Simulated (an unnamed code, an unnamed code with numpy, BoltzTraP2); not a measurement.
# Carriers in GaN

Aim: where do the bands of GaN have their extrema, how heavy are electrons and holes, and what Seebeck coefficient follows?

Method: DFT PBEsol, scalar-relativistic, plane waves, PAW, in the unnamed code.

Report form: the programs' logs are mostly left out.

## Step 1: Starting point

Symmetry: F-43m, No. 216, cubic system. Conventional cell: a = 4.507 Å, b = 4.507 Å, c = 4.507 Å, α = 90.00°, β = 90.00°, γ = 90.00°. Ga has 4 N at 1.95 Å nearest. Nearest to N lie 4 Ga at 1.95 Å. Farther neighbours and most contacts between anions are not listed.

## Step 2: A first look on a coarse mesh

A cheap first run: it tells metal from semiconductor and sets the mesh and the occupations of what follows.

Input file input.yaml:

```yaml
crystal:
  lattice:
    - [0.0, 2.253501, 2.253501]
    - [2.253501, 0.0, 2.253501]
    - [2.253501, 2.253501, 0.0]
  atoms:
    - { symbol: Ga, position: [0.0, 0.0, 0.0] }
    - { symbol: "N", position: [0.25, 0.25, 0.25] }
kpoints:
  mp_grid: { grid: [8, 8, 8] }
hamiltonian:
  xc: pbesol
scf:
  occupations: { method: gaussian, width: 0.05 }
output:
  forces: true
  stress: true
  eigenvalues: true
```

Run with:

```console
$ dft run input.yaml --threads 4 --pin off --max-ram 9216MiB --backend cpu --events-out ev --progress --plain --runs-dir out
```

Elapsed: 1.7 s, on 4 threads of Intel Xeon Platinum 8488C (Sapphire Rapids), shared host; peak memory 0.33 GiB.

Numbers from this step:

```
free energy                         : -4122.8342 eV
pressure                            : -1.115 GPa
energy per atom                     : -2061.4171 eV
volume per atom                     : 11.44 Å³
VBM k                               : 0, 0, 0
CBM k                               : 0, 0, 0
gap on the ground-state mesh        : 1.664 eV
direct gap on the ground-state mesh : 1.664 eV
```

The cell starts stretched (-1.1 GPa), and the mesh shows a gap of 1.66 eV.

## Step 3: Run at the given cell

The cell keeps its given size, so that the results do not carry the functional's error in volume. Symmetry or small forces leave the ions in place.

input.yaml, the sections that differ from step 2:

```yaml
kpoints:
  mp_grid: { grid: [10, 10, 10] }
scf:
  occupations: { method: gaussian, width: 0.02 }
output:
  forces: true
  stress: true
  eigenvalues: true
  populations: true
# crystal, hamiltonian: as in step 2
```

Run time: 0.82 s. Hardware: 4 threads; peak memory 0.33 GiB.

This step gave:

- free energy: -4122.8346 eV
- pressure: -1.109 GPa
- energy per atom: -2061.4173 eV
- gap on the ground-state mesh: 1.665 eV
- direct gap on the ground-state mesh: 1.665 eV

The value for the gap on the ground-state mesh stays at 1.66 eV, as in step 2 (changed since: k-mesh 10×10×10 and smearing width 0.02 eV).

## Step 4: Bands over the whole zone

A mesh of 24×24×24 points at fixed density shows where the extrema lie and feeds the interpolation.

input.yaml, the sections that differ from step 3:

```yaml
kpoints:
  mp_grid: { grid: [10, 10, 10] }
  band_path:
    path:
      - [[0.0, 0.0, 0.0], [-0.5, -0.5, 0.0], [-0.375, -0.375, 0.25]]
      - [[-0.375, 0.0, 0.375], [0.0, 0.0, 0.0], [0.0, 0.0, 0.5], [-0.5, -0.25, 0.25], [-0.5, -0.5, 0.0]]
    npoints: 8
scf:
  occupations: { method: gaussian, width: 0.01 }
  n_extra_bands: 8
output:
  eigenvalues: true
  boltztrap: { nscf_kmesh: [24, 24, 24] }
checkpoint:
  read: start.run
  write: ck
  compress: false
  write_wavefunctions: false
  write_every: 100000
# crystal, hamiltonian: as in step 3
```

Elapsed: 2.6 s, on 4 threads; peak memory 0.36 GiB.

Electronic bands along the path, in eV, zero at the Fermi level of the run; v1 is the highest filled band, c1 the lowest empty one:

| point | v3 | v2 | v1 | c1 | c2 |
| --- | --- | --- | --- | --- | --- |
| Γ | -0.83 | -0.83 | -0.83 | 0.83 | 9.37 |
| halfway | -4.28 | -2.34 | -2.34 | 3.66 | 6.48 |
| X | -7.01 | -3.56 | -3.56 | 2.39 | 5.73 |
| halfway | -6.92 | -4.22 | -3.42 | 2.98 | 6.19 |
| U | -6.75 | -5.15 | -3.03 | 4.04 | 6.97 |
| jump to K | -6.75 | -5.15 | -3.03 | 4.04 | 6.97 |
| halfway | -5.06 | -2.98 | -1.37 | 4.33 | 7.57 |
| Γ | -0.83 | -0.83 | -0.83 | 0.83 | 9.37 |
| halfway | -4.72 | -1.36 | -1.36 | 3.16 | 7.84 |
| L | -7.94 | -1.81 | -1.81 | 3.72 | 7.79 |
| halfway | -7.31 | -3.87 | -2.62 | 5.73 | 6.07 |
| W | -6.58 | -4.58 | -4.53 | 5.28 | 7.52 |
| halfway | -6.83 | -4.09 | -4.05 | 3.63 | 6.56 |
| X | -7.01 | -3.56 | -3.56 | 2.39 | 5.73 |

The path shows a direct gap of 1.66 eV (valence top at Γ, conduction bottom at Γ).

## Step 5: Effective masses

The curvature is taken from levels at small steps around each extremum, in 13 directions and at two step lengths.

input.yaml, the sections that differ from step 4:

```yaml
kpoints:
  mp_grid: { grid: [10, 10, 10] }
output:
  eigenvalues: true
  eigenstates:
    kpoints:
      - [0.0, 0.0, 0.0]
      - [0.0, 0.002869247, 0.002869247]
      - [0.002869247, 0.0, 0.002869247]
      - [0.002869247, 0.002869247, 0.0]
      - [0.002028864, 0.002028864, 0.004057727]
      - [-0.002028864, 0.002028864, 0.0]
      - [0.002028864, 0.004057727, 0.002028864]
      - [-0.002028864, 0.0, 0.002028864]
      [... 98 more points cut here ...]
# crystal, hamiltonian, scf, checkpoint: as in step 4
```

Elapsed: 2.5 s, on 4 threads; peak memory 0.34 GiB; 5.1 s of CPU time.

This step gave:

```yaml
gap: 1.665 eV
least_direct_gap_at_the_extrema: 1.665 eV
```

Principal masses from central differences at 0.008 and 0.03 1/Å; none where several bands meet, where no mass tensor could be fitted or where the gap at the point is too small for a parabola. Band extrema:

| band | point | k1 | k2 | k3 | valleys in the zone | degeneracy | E - E_VBM (eV) | direct gap there (eV) | m1 (m_e) | m2 (m_e) | m3 (m_e) | DOS mass of one valley (m_e) | conductivity mass (m_e) | non-parabolicity (1/eV) |
| --- | --- | --- | --- | --- | --- | --- | --- | --- | --- | --- | --- | --- | --- | --- |
| conduction | Γ | 0 | 0 | 0 | 1 | 1 | 1.665 | 1.665 | 0.151 | 0.151 | 0.151 | 0.151 | 0.151 | - |
| valence | Γ | 0 | 0 | 0 | 1 | 3 | 0 | 1.665 | - | - | - | - | - | - |

Cartesian directions of the cell. Directional masses, by row:

| band | point | branch from the edge | offset from the edge (eV) | m along 100 (m_e) | m along 010 (m_e) | m along 001 (m_e) | m along 110 (m_e) | m along 101 (m_e) | m along 011 (m_e) | m along 111 (m_e) |
| --- | --- | --- | --- | --- | --- | --- | --- | --- | --- | --- |
| conduction | Γ | 1 | 0 | 0.151 | 0.151 | 0.151 | 0.151 | 0.151 | 0.151 | 0.151 |
| valence | Γ | 1 | 0 | 0.868 | 0.868 | 0.868 | 5.24 | 5.24 | 5.24 | 1.96 |
| valence | Γ | 2 | 0 | 0.868 | 0.868 | 0.868 | 0.868 | 0.868 | 0.868 | 1.96 |
| valence | Γ | 3 | 0 | 0.155 | 0.155 | 0.155 | 0.135 | 0.135 | 0.135 | 0.129 |

Band alignment, in eV, zero at the valence-band maximum:

|  | energy (eV) |
| --- | --- |
| conduction Γ | 1.67 |
| valence Γ | 0.00 |
| valence Γ | 0.00 |
| valence Γ | 0.00 |

The refined gap is 1.665 eV, within a few meV of the value on the ground-state mesh. The valence top is threefold here, which spin–orbit coupling would split.

## Step 6: Boltzmann transport at constant relaxation time

Boltzmann transport with one relaxation time: doping only moves the chemical potential, and τ drops out of the Seebeck and Hall coefficients.

This step: DFT PBEsol, scalar-relativistic, plane waves, PAW (unnamed code with numpy post-processing).

This step gave:

- hole density-of-states mass at 300 K: 2.88 m_e, all valleys
- electron density-of-states mass at 300 K: 0.153 m_e, all valleys; rough where light
- gap used: 1.665 eV

Rigid bands, constant relaxation time; rows that the mesh does not resolve are left out; x, y and z agree. Transport, by row, the first 40 of 44 rows:

| T (K) | doping (cm^-3, + holes) | mu - E_VBM (eV) | S x (uV/K) | sigma/tau x (1/(Ω m s)) | kappa_e/tau x (W/(m K s)) | S² sigma/tau x (W/(m K² s)) | R_H, B along z (cm³/C) | Lorenz number (1e-8 V²/K²) | conductivity mass (m_e) | minority/majority carriers | mean S with tau ~ 1/DOS (uV/K) |
| --- | --- | --- | --- | --- | --- | --- | --- | --- | --- | --- | --- |
| 300 | -1.00e21 | 2.91 | -9.8 | 6.25e19 | 4.60e14 | 6.02e9 | -0.00615 | 2.45 | 0.451 | 1.60e-50 | 0.3 |
| 300 | -3.00e20 | 2.38 | -14.5 | 2.72e19 | 2.00e14 | 5.70e9 | -0.0208 | 2.46 | 0.311 | 4.20e-41 | -0.3 |
| 300 | -1.00e20 | 2.068 | -26.2 | 1.18e19 | 8.66e13 | 8.09e9 | -0.0628 | 2.45 | 0.239 | 2.20e-35 | -8.2 |
| 300 | -3.00e19 | 1.865 | -52.7 | 4.28e18 | 2.97e13 | 1.19e10 | -0.208 | 2.32 | 0.198 | 1.90e-31 | -22.5 |
| 300 | -1.00e18 | 1.66 | -255.9 | 1.72e17 | 9.74e11 | 1.13e10 | -6.24 | 1.88 | 0.164 | 1.60e-26 | -207.5 |
| 300 | -1.00e17 | 1.595 | -449.3 | 1.74e16 | 9.61e10 | 3.51e9 | -62.5 | 1.84 | 0.162 | 2.00e-24 | -401.3 |
| 300 | 1.00e17 | 0.1838 | 835.4 | 3.12e15 | 1.63e10 | 2.18e9 | 64.4 | 1.74 | 0.903 | 2.00e-24 | 793.3 |
| 300 | 1.00e18 | 0.1242 | 637 | 3.12e16 | 1.63e11 | 1.27e10 | 6.44 | 1.74 | 0.903 | 2.00e-26 | 595 |
| 300 | 3.00e18 | 0.0957 | 542.4 | 9.36e16 | 4.88e11 | 2.75e10 | 2.14 | 1.74 | 0.903 | 2.20e-27 | 500.5 |
| 300 | 1.00e19 | 0.0641 | 438.9 | 3.12e17 | 1.63e12 | 6.01e10 | 0.642 | 1.74 | 0.902 | 1.90e-28 | 397.6 |
| 300 | 3.00e19 | 0.0343 | 344.9 | 9.38e17 | 4.94e12 | 1.12e11 | 0.213 | 1.75 | 0.901 | 2.00e-29 | 305 |
| 300 | 1.00e20 | -0.0015 | 243.5 | 3.14e18 | 1.69e13 | 1.86e11 | 0.0627 | 1.8 | 0.898 | 1.50e-30 | 207.4 |
| 300 | 3.00e20 | -0.0431 | 156.3 | 9.38e18 | 5.44e13 | 2.29e11 | 0.0202 | 1.93 | 0.901 | 1.00e-31 | 125.1 |
| 300 | 1.00e21 | -0.1183 | 81.8 | 3.03e19 | 2.00e14 | 2.03e11 | 0.00574 | 2.2 | 0.931 | 1.70e-33 | 56.9 |
| 600 | -3.00e20 | 2.374 | -30 | 2.70e19 | 3.91e14 | 2.43e10 | -0.0208 | 2.41 | 0.313 | 1.40e-20 | -4.1 |
| 600 | -1.00e20 | 2.06 | -52.7 | 1.17e19 | 1.62e14 | 3.24e10 | -0.0628 | 2.32 | 0.241 | 1.80e-17 | -16.5 |
| 600 | -3.00e19 | 1.852 | -100.5 | 4.14e18 | 5.33e13 | 4.18e10 | -0.21 | 2.14 | 0.204 | 3.30e-15 | -49.8 |
| 600 | -1.00e19 | 1.738 | -167.2 | 1.50e18 | 1.79e13 | 4.19e10 | -0.629 | 1.99 | 0.188 | 9.00e-14 | -101.1 |
| 600 | -3.00e18 | 1.653 | -258 | 4.67e17 | 5.31e12 | 3.11e10 | -2.1 | 1.89 | 0.181 | 1.60e-12 | -190.9 |
| 600 | -1.00e18 | 1.589 | -348.6 | 1.58e17 | 1.76e12 | 1.92e10 | -6.29 | 1.86 | 0.179 | 1.60e-11 | -281.9 |
| 600 | -1.00e17 | 1.467 | -545.1 | 1.59e16 | 1.76e11 | 4.71e9 | -62.9 | 1.84 | 0.178 | 1.70e-9 | -478.7 |
| 600 | 1.00e17 | 0.4232 | 918.6 | 3.06e15 | 3.26e10 | 2.58e9 | 59.4 | 1.78 | 0.921 | 1.70e-9 | 877.6 |
| 600 | 1.00e18 | 0.3041 | 720.2 | 3.06e16 | 3.26e11 | 1.59e10 | 5.94 | 1.78 | 0.921 | 1.70e-11 | 679.2 |
| 600 | 3.00e18 | 0.2472 | 625.6 | 9.18e16 | 9.78e11 | 3.59e10 | 1.98 | 1.78 | 0.921 | 1.90e-12 | 584.6 |
| 600 | 1.00e19 | 0.1846 | 521.9 | 3.06e17 | 3.26e12 | 8.33e10 | 0.594 | 1.78 | 0.922 | 1.70e-13 | 481 |
| 600 | 3.00e19 | 0.1268 | 427.6 | 9.17e17 | 9.82e12 | 1.68e11 | 0.198 | 1.79 | 0.922 | 1.90e-14 | 386.9 |
| 600 | 1.00e20 | 0.0611 | 325.1 | 3.05e18 | 3.31e13 | 3.23e11 | 0.059 | 1.81 | 0.923 | 1.60e-15 | 285.1 |
| 600 | 3.00e20 | -0.0055 | 234 | 9.11e18 | 1.02e14 | 4.99e11 | 0.0194 | 1.86 | 0.928 | 1.40e-16 | 195.6 |
| 600 | 1.00e21 | -0.1011 | 143.2 | 2.98e19 | 3.57e14 | 6.11e11 | 0.00562 | 2 | 0.946 | 6.80e-18 | 108.9 |
| 900 | -3.00e20 | 2.365 | -45.2 | 2.68e19 | 5.68e14 | 5.46e10 | -0.0209 | 2.36 | 0.316 | 1.30e-13 | -8.2 |
| 900 | -1.00e20 | 2.046 | -78.2 | 1.14e19 | 2.27e14 | 6.97e10 | -0.0632 | 2.21 | 0.247 | 2.30e-11 | -29.3 |
| 900 | -3.00e19 | 1.828 | -140.5 | 3.97e18 | 7.25e13 | 7.84e10 | -0.211 | 2.03 | 0.213 | 1.30e-9 | -78.5 |
| 900 | -1.00e19 | 1.697 | -217.3 | 1.41e18 | 2.44e13 | 6.67e10 | -0.634 | 1.92 | 0.2 | 2.10e-8 | -146.6 |
| 900 | -3.00e18 | 1.586 | -313.6 | 4.35e17 | 7.30e12 | 4.28e10 | -2.11 | 1.86 | 0.194 | 2.90e-7 | -241 |
| 900 | -1.00e18 | 1.496 | -406 | 1.46e17 | 2.43e12 | 2.41e10 | -6.34 | 1.85 | 0.193 | 2.80e-6 | -333 |
| 900 | -1.00e17 | 1.315 | -603.2 | 1.47e16 | 2.47e11 | 5.35e9 | -63.4 | 1.87 | 0.192 | 2.90e-4 | -530.3 |
| 900 | 1.00e17 | 0.6827 | 966.7 | 2.99e15 | 6.82e10 | 2.79e9 | 56.4 | 2.54 | 0.943 | 2.90e-4 | 694.1 |
| 900 | 1.00e18 | 0.5041 | 771.5 | 2.98e16 | 4.85e11 | 1.78e10 | 5.7 | 1.81 | 0.945 | 2.90e-6 | 725.9 |
| 900 | 3.00e18 | 0.4188 | 676.9 | 8.95e16 | 1.45e12 | 4.10e10 | 1.9 | 1.8 | 0.945 | 3.20e-7 | 633.4 |
| 900 | 1.00e19 | 0.3251 | 573.2 | 2.98e17 | 4.84e12 | 9.80e10 | 0.57 | 1.8 | 0.945 | 2.90e-8 | 530 |

Mean of the diagonal. Table of Seebeck coefficient by p-type doping:

| p-type doping (cm^-3) | 300 K (μV/K) | 600 K (μV/K) | 900 K (μV/K) |
| --- | --- | --- | --- |
| 1.0e17 | 835 | 919 | 967 |
| 1.0e18 | 637 | 720 | 772 |
| 3.0e18 | 542 | 626 | 677 |
| 1.0e19 | 439 | 522 | 573 |
| 3.0e19 | 345 | 428 | 479 |
| 1.0e20 | 244 | 325 | 376 |
| 3.0e20 | 156 | 234 | 283 |
| 1.0e21 | 81.8 | 143 | 187 |

The density of states by energy, zero at the valence-band maximum; read off at these points:

| energy (eV) | density of states (states/eV/cell) |
| --- | --- |
| -1.5 | 1.34 |
| -1.4 | 1.39 |
| -1.3 | 1.32 |
| -1.2 | 1.35 |
| -1.1 | 1.43 |
| -1.0 | 1.41 |
| -0.9 | 1.10 |
| -0.8 | 0.896 |
| -0.7 | 0.769 |
| -0.6 | 0.731 |
| -0.5 | 0.614 |
| -0.4 | 0.516 |
| -0.3 | 0.433 |
| -0.2 | 0.367 |
| -0.1 | 0.234 |
| 0.0 | 0.02 |
| 0.1 | 0 |
| 0.2 | 0 |
| 0.3 | 0 |
| 0.4 | 0 |
| 0.5 | 0 |
| 0.6 | 0 |
| 0.7 | 0 |
| 0.8 | 0 |
| 0.9 | 0 |
| 1.0 | 0 |
| 1.1 | 0 |
| 1.2 | 0 |
| 1.3 | 0 |
| 1.4 | 0 |
| 1.5 | 0 |
| 1.6 | 0 |
| 1.7 | 0.00300 |
| 1.8 | 0.004 |
| 1.9 | 0.00700 |
| 2.0 | 0.004 |
| 2.1 | 0.017 |
| 2.2 | 0.015 |
| 2.3 | 0.0180 |
| 2.4 | 0.021 |
| 2.5 | 0.026 |
| 2.6 | 0.028 |
| 2.7 | 0.031 |
| 2.8 | 0.0350 |
| 2.9 | 0.0350 |
| 3.0 | 0.057 |
| 3.1 | 0.062 |

Settings: bands on 24×24×24 points, 2526 star functions (5 a point), sums on 120×120×120; no shift of the gap.

The thermal density-of-states mass of electrons, 0.15 mₑ, agrees with 0.15 mₑ from the curvature and the valley count.

## Step 7: BoltzTraP2

BoltzTraP2 reads the same dense bands, as an independent check.

This step: DFT PBEsol, scalar-relativistic, plane waves, PAW; rigid bands, constant relaxation time (BoltzTraP2 26.3.1).

Run with:

```console
$ btp2 -vv -n 4 interpolate -m 8 -e -0.2 -E 0.2 boltztrap.boltztrap
$ btp2 -vv -n 4 integrate interpolation.bt2 300:1000:300
```

Elapsed: 12 s, on 4 threads; peak memory 0.79 GiB; 17 s of CPU time.

Resolved: 1.6 or more steps of the interpolation mesh to the thermal or Fermi wavevector, and some 400 points in the thermal shell; interpolated between the rows of .condtens and .halltens to the stated doping; x, y and z agree. Transport, by row:

| T (K) | doping (cm^-3, + holes) | mu - E_VBM (eV) | S x (uV/K) | sigma/tau x (1/(Ω m s)) | kappa_e/tau x (W/(m K s)) | R_H xyz, B along z (cm³/C) | resolved by the mesh |
| --- | --- | --- | --- | --- | --- | --- | --- |
| 300 | -1.00e21 | 2.91 | -2.9 | 6.32e19 | 4.59e14 | -0.00611 | yes |
| 300 | -3.00e20 | 2.381 | -13.4 | 2.66e19 | 2.08e14 | -0.0213 | yes |
| 300 | -1.00e20 | 2.067 | -19.4 | 1.24e19 | 7.99e13 | -0.0601 | no |
| 300 | -3.00e19 | 1.868 | -51.9 | 4.22e18 | 3.12e13 | -0.211 | no |
| 300 | -1.00e19 | 1.763 | -88.9 | 1.51e18 | 1.08e13 | -0.658 | no |
| 300 | -1.00e18 | 1.661 | -254.7 | 1.79e17 | 9.32e11 | -5.98 | no |
| 300 | 1.00e18 | 0.1237 | 638.2 | 3.16e16 | 1.61e11 | 6.52 | yes |
| 300 | 1.00e19 | 0.0636 | 440.1 | 3.16e17 | 1.62e12 | 0.651 | yes |
| 300 | 3.00e19 | 0.0338 | 345.9 | 9.51e17 | 4.92e12 | 0.216 | yes |
| 300 | 1.00e20 | -0.0021 | 244.1 | 3.18e18 | 1.69e13 | 0.0638 | yes |
| 300 | 3.00e20 | -0.0435 | 156.1 | 9.51e18 | 5.43e13 | 0.0205 | yes |
| 300 | 1.00e21 | -0.1182 | 82 | 3.03e19 | 2.01e14 | 0.00567 | yes |
| 600 | -1.00e21 | 2.906 | -17.8 | 6.27e19 | 9.12e14 | -0.00613 | yes |
| 600 | -3.00e20 | 2.376 | -30.3 | 2.70e19 | 3.90e14 | -0.0208 | yes |
| 600 | -1.00e20 | 2.06 | -51.8 | 1.17e19 | 1.62e14 | -0.0626 | yes |
| 600 | -3.00e19 | 1.854 | -102.9 | 4.16e18 | 5.32e13 | -0.208 | no |
| 600 | -1.00e19 | 1.739 | -167.3 | 1.48e18 | 1.83e13 | -0.637 | no |
| 600 | -1.00e18 | 1.59 | -346.6 | 1.58e17 | 1.79e12 | -6.28 | no |
| 600 | 1.00e18 | 0.3038 | 719.8 | 3.08e16 | 3.23e11 | 5.99 | yes |
| 600 | 1.00e19 | 0.1844 | 521.7 | 3.08e17 | 3.25e12 | 0.599 | yes |
| 600 | 3.00e19 | 0.1266 | 427.3 | 9.23e17 | 9.80e12 | 0.199 | yes |
| 600 | 1.00e20 | 0.0609 | 324.8 | 3.07e18 | 3.30e13 | 0.0594 | yes |
| 600 | 3.00e20 | -0.0056 | 233.6 | 9.15e18 | 1.02e14 | 0.0195 | yes |
| 600 | 1.00e21 | -0.1009 | 142.8 | 2.98e19 | 3.57e14 | 0.00561 | yes |
| 900 | -1.00e21 | 2.898 | -28 | 6.23e19 | 1.38e15 | -0.00616 | yes |
| 900 | -3.00e20 | 2.366 | -45.6 | 2.67e19 | 5.69e14 | -0.021 | yes |
| 900 | -1.00e20 | 2.046 | -77.5 | 1.14e19 | 2.27e14 | -0.063 | yes |
| 900 | -3.00e19 | 1.829 | -141.7 | 3.99e18 | 7.21e13 | -0.21 | no |
| 900 | -1.00e19 | 1.698 | -218.1 | 1.41e18 | 2.45e13 | -0.635 | yes |
| 900 | -1.00e18 | 1.497 | -405.8 | 1.46e17 | 2.46e12 | -6.34 | yes |
| 900 | 1.00e18 | 0.504 | 770.9 | 2.99e16 | 4.80e11 | 5.72 | yes |
| 900 | 1.00e19 | 0.3251 | 572.8 | 2.99e17 | 4.83e12 | 0.572 | yes |
| 900 | 3.00e19 | 0.239 | 478.4 | 8.97e17 | 1.45e13 | 0.19 | yes |
| 900 | 1.00e20 | 0.1429 | 375.4 | 2.98e18 | 4.87e13 | 0.0569 | yes |
| 900 | 3.00e20 | 0.0497 | 283 | 8.91e18 | 1.48e14 | 0.0188 | yes |
| 900 | 1.00e21 | -0.0712 | 187.1 | 2.92e19 | 5.10e14 | 0.0055 | yes |

Where its mesh resolves the carriers it lies within 7 µV/K of the own sums, in the mean over directions.

## Step 8: Transport again, with the gap or the interpolation changed

Another number of star functions tests whether the interpolation has settled.

This step: DFT PBEsol, scalar-relativistic, plane waves, PAW (unnamed code with numpy post-processing).

Numbers from this step:

* hole density-of-states mass at 300 K: 2.89 m_e, all valleys
* electron density-of-states mass at 300 K: 0.155 m_e, all valleys; rough where light

Mean of the diagonal. Table of Seebeck coefficient by n-type doping:

| n-type doping (cm^-3) | 300 K (μV/K) | 600 K (μV/K) | 900 K (μV/K) |
| --- | --- | --- | --- |
| 1.0e17 | - | -545 | -603 |
| 1.0e18 | - | -349 | -406 |
| 3.0e18 | - | -258 | -313 |
| 1.0e19 | - | - | -217 |
| 3.0e19 | - | -99.9 | -140 |
| 1.0e20 | -26.2 | -52.7 | -78.1 |
| 3.0e20 | -16.1 | -29.9 | -45.2 |
| 1.0e21 | -7.3 | - | - |

Mean of the diagonal. The Seebeck coefficient by p-type doping:

| p-type doping (cm^-3) | 300 K (μV/K) | 600 K (μV/K) | 900 K (μV/K) |
| --- | --- | --- | --- |
| 1.0e17 | 835 | 918 | 966 |
| 1.0e18 | 636 | 720 | 771 |
| 3.0e18 | 542 | 625 | 676 |
| 1.0e19 | 438 | 521 | 573 |
| 3.0e19 | 344 | 427 | 478 |
| 1.0e20 | 243 | 325 | 375 |
| 3.0e20 | 156 | 234 | 283 |
| 1.0e21 | 81.7 | 143 | 187 |

Settings: bands on 24×24×24 points, 1067 star functions (2 a point), sums on 105×105×105; no shift of the gap.

For p-type 1e18 cm⁻³ at 900 K the Seebeck coefficient goes from 772 to 771 µV/K.

## Step 9: Outcome

```
gap                                                      : 1.665 eV, direct
valence-band maximum                                     : Γ
conduction-band minimum                                  : Γ
electron masses (mₑ)                                     : 0.151, 0.151, 0.151
hole masses along [100], from the top branch down (mₑ)   : 0.868, 0.868, 0.155
hole masses along [111], from the top branch down (mₑ)   : 1.96, 1.96, 0.129
Seebeck coefficient at 300 K, p-type 1e19 cm⁻³ (x, y, z) : 439, 439, 439 µV/K
```

What this shows: GaN has a direct gap of 1.66 eV at this level, from Γ to Γ, with conductivity masses of 0.15 mₑ (from the curvature) for electrons and 0.90 mₑ (thermal average) for holes. The conduction valley is nearly isotropic. The valence top is 3-fold degenerate, so holes have several branches whose masses depend on direction. Spin–orbit coupling, left out here, would split a branch off, which lowers the hole density of states and the p-type Seebeck coefficient. At 1e20 cm⁻³ and 300 K the power factor over τ is larger for holes, by a factor of 23; equal relaxation times are assumed, which favours heavy bands. BoltzTraP2 and the finer own interpolation differ by 0 µV/K in the median over 26 shared points, 7 at most. In a two-band k·p picture mₑ/m* = 1 + E_P/E_g, which gives a Kane energy of 9 eV: the mass scales with the gap, so a level that opens the gap makes the electrons heavier. Between 1e17 and 1e18 cm⁻³ the Seebeck coefficient of holes falls by 198 µV/K, the (k/e) ln 10 = 198 µV/K a decade of a non-degenerate gas. Semilocal functionals usually give gaps that are too small, and light masses that are too light along with them. Spin–orbit coupling is left out, which can shift and split bands of the heavier elements. The cell is held at the given size, where this functional leaves a pressure of -1.1 GPa; gaps, masses and elastic constants belong to that cell.

[Launcher and loader lines and one remark on files are left out of these logs.]

[Logs are printed without paths, hosts, clocks, repeated set-up lines and the standing remarks that a program may print on its own settings, such as how far it seeks lower states.]

[Hosts, paths, dates, database ids (printed as entryN), source tags and the programs' standing remarks are cut or masked in the printed files.]
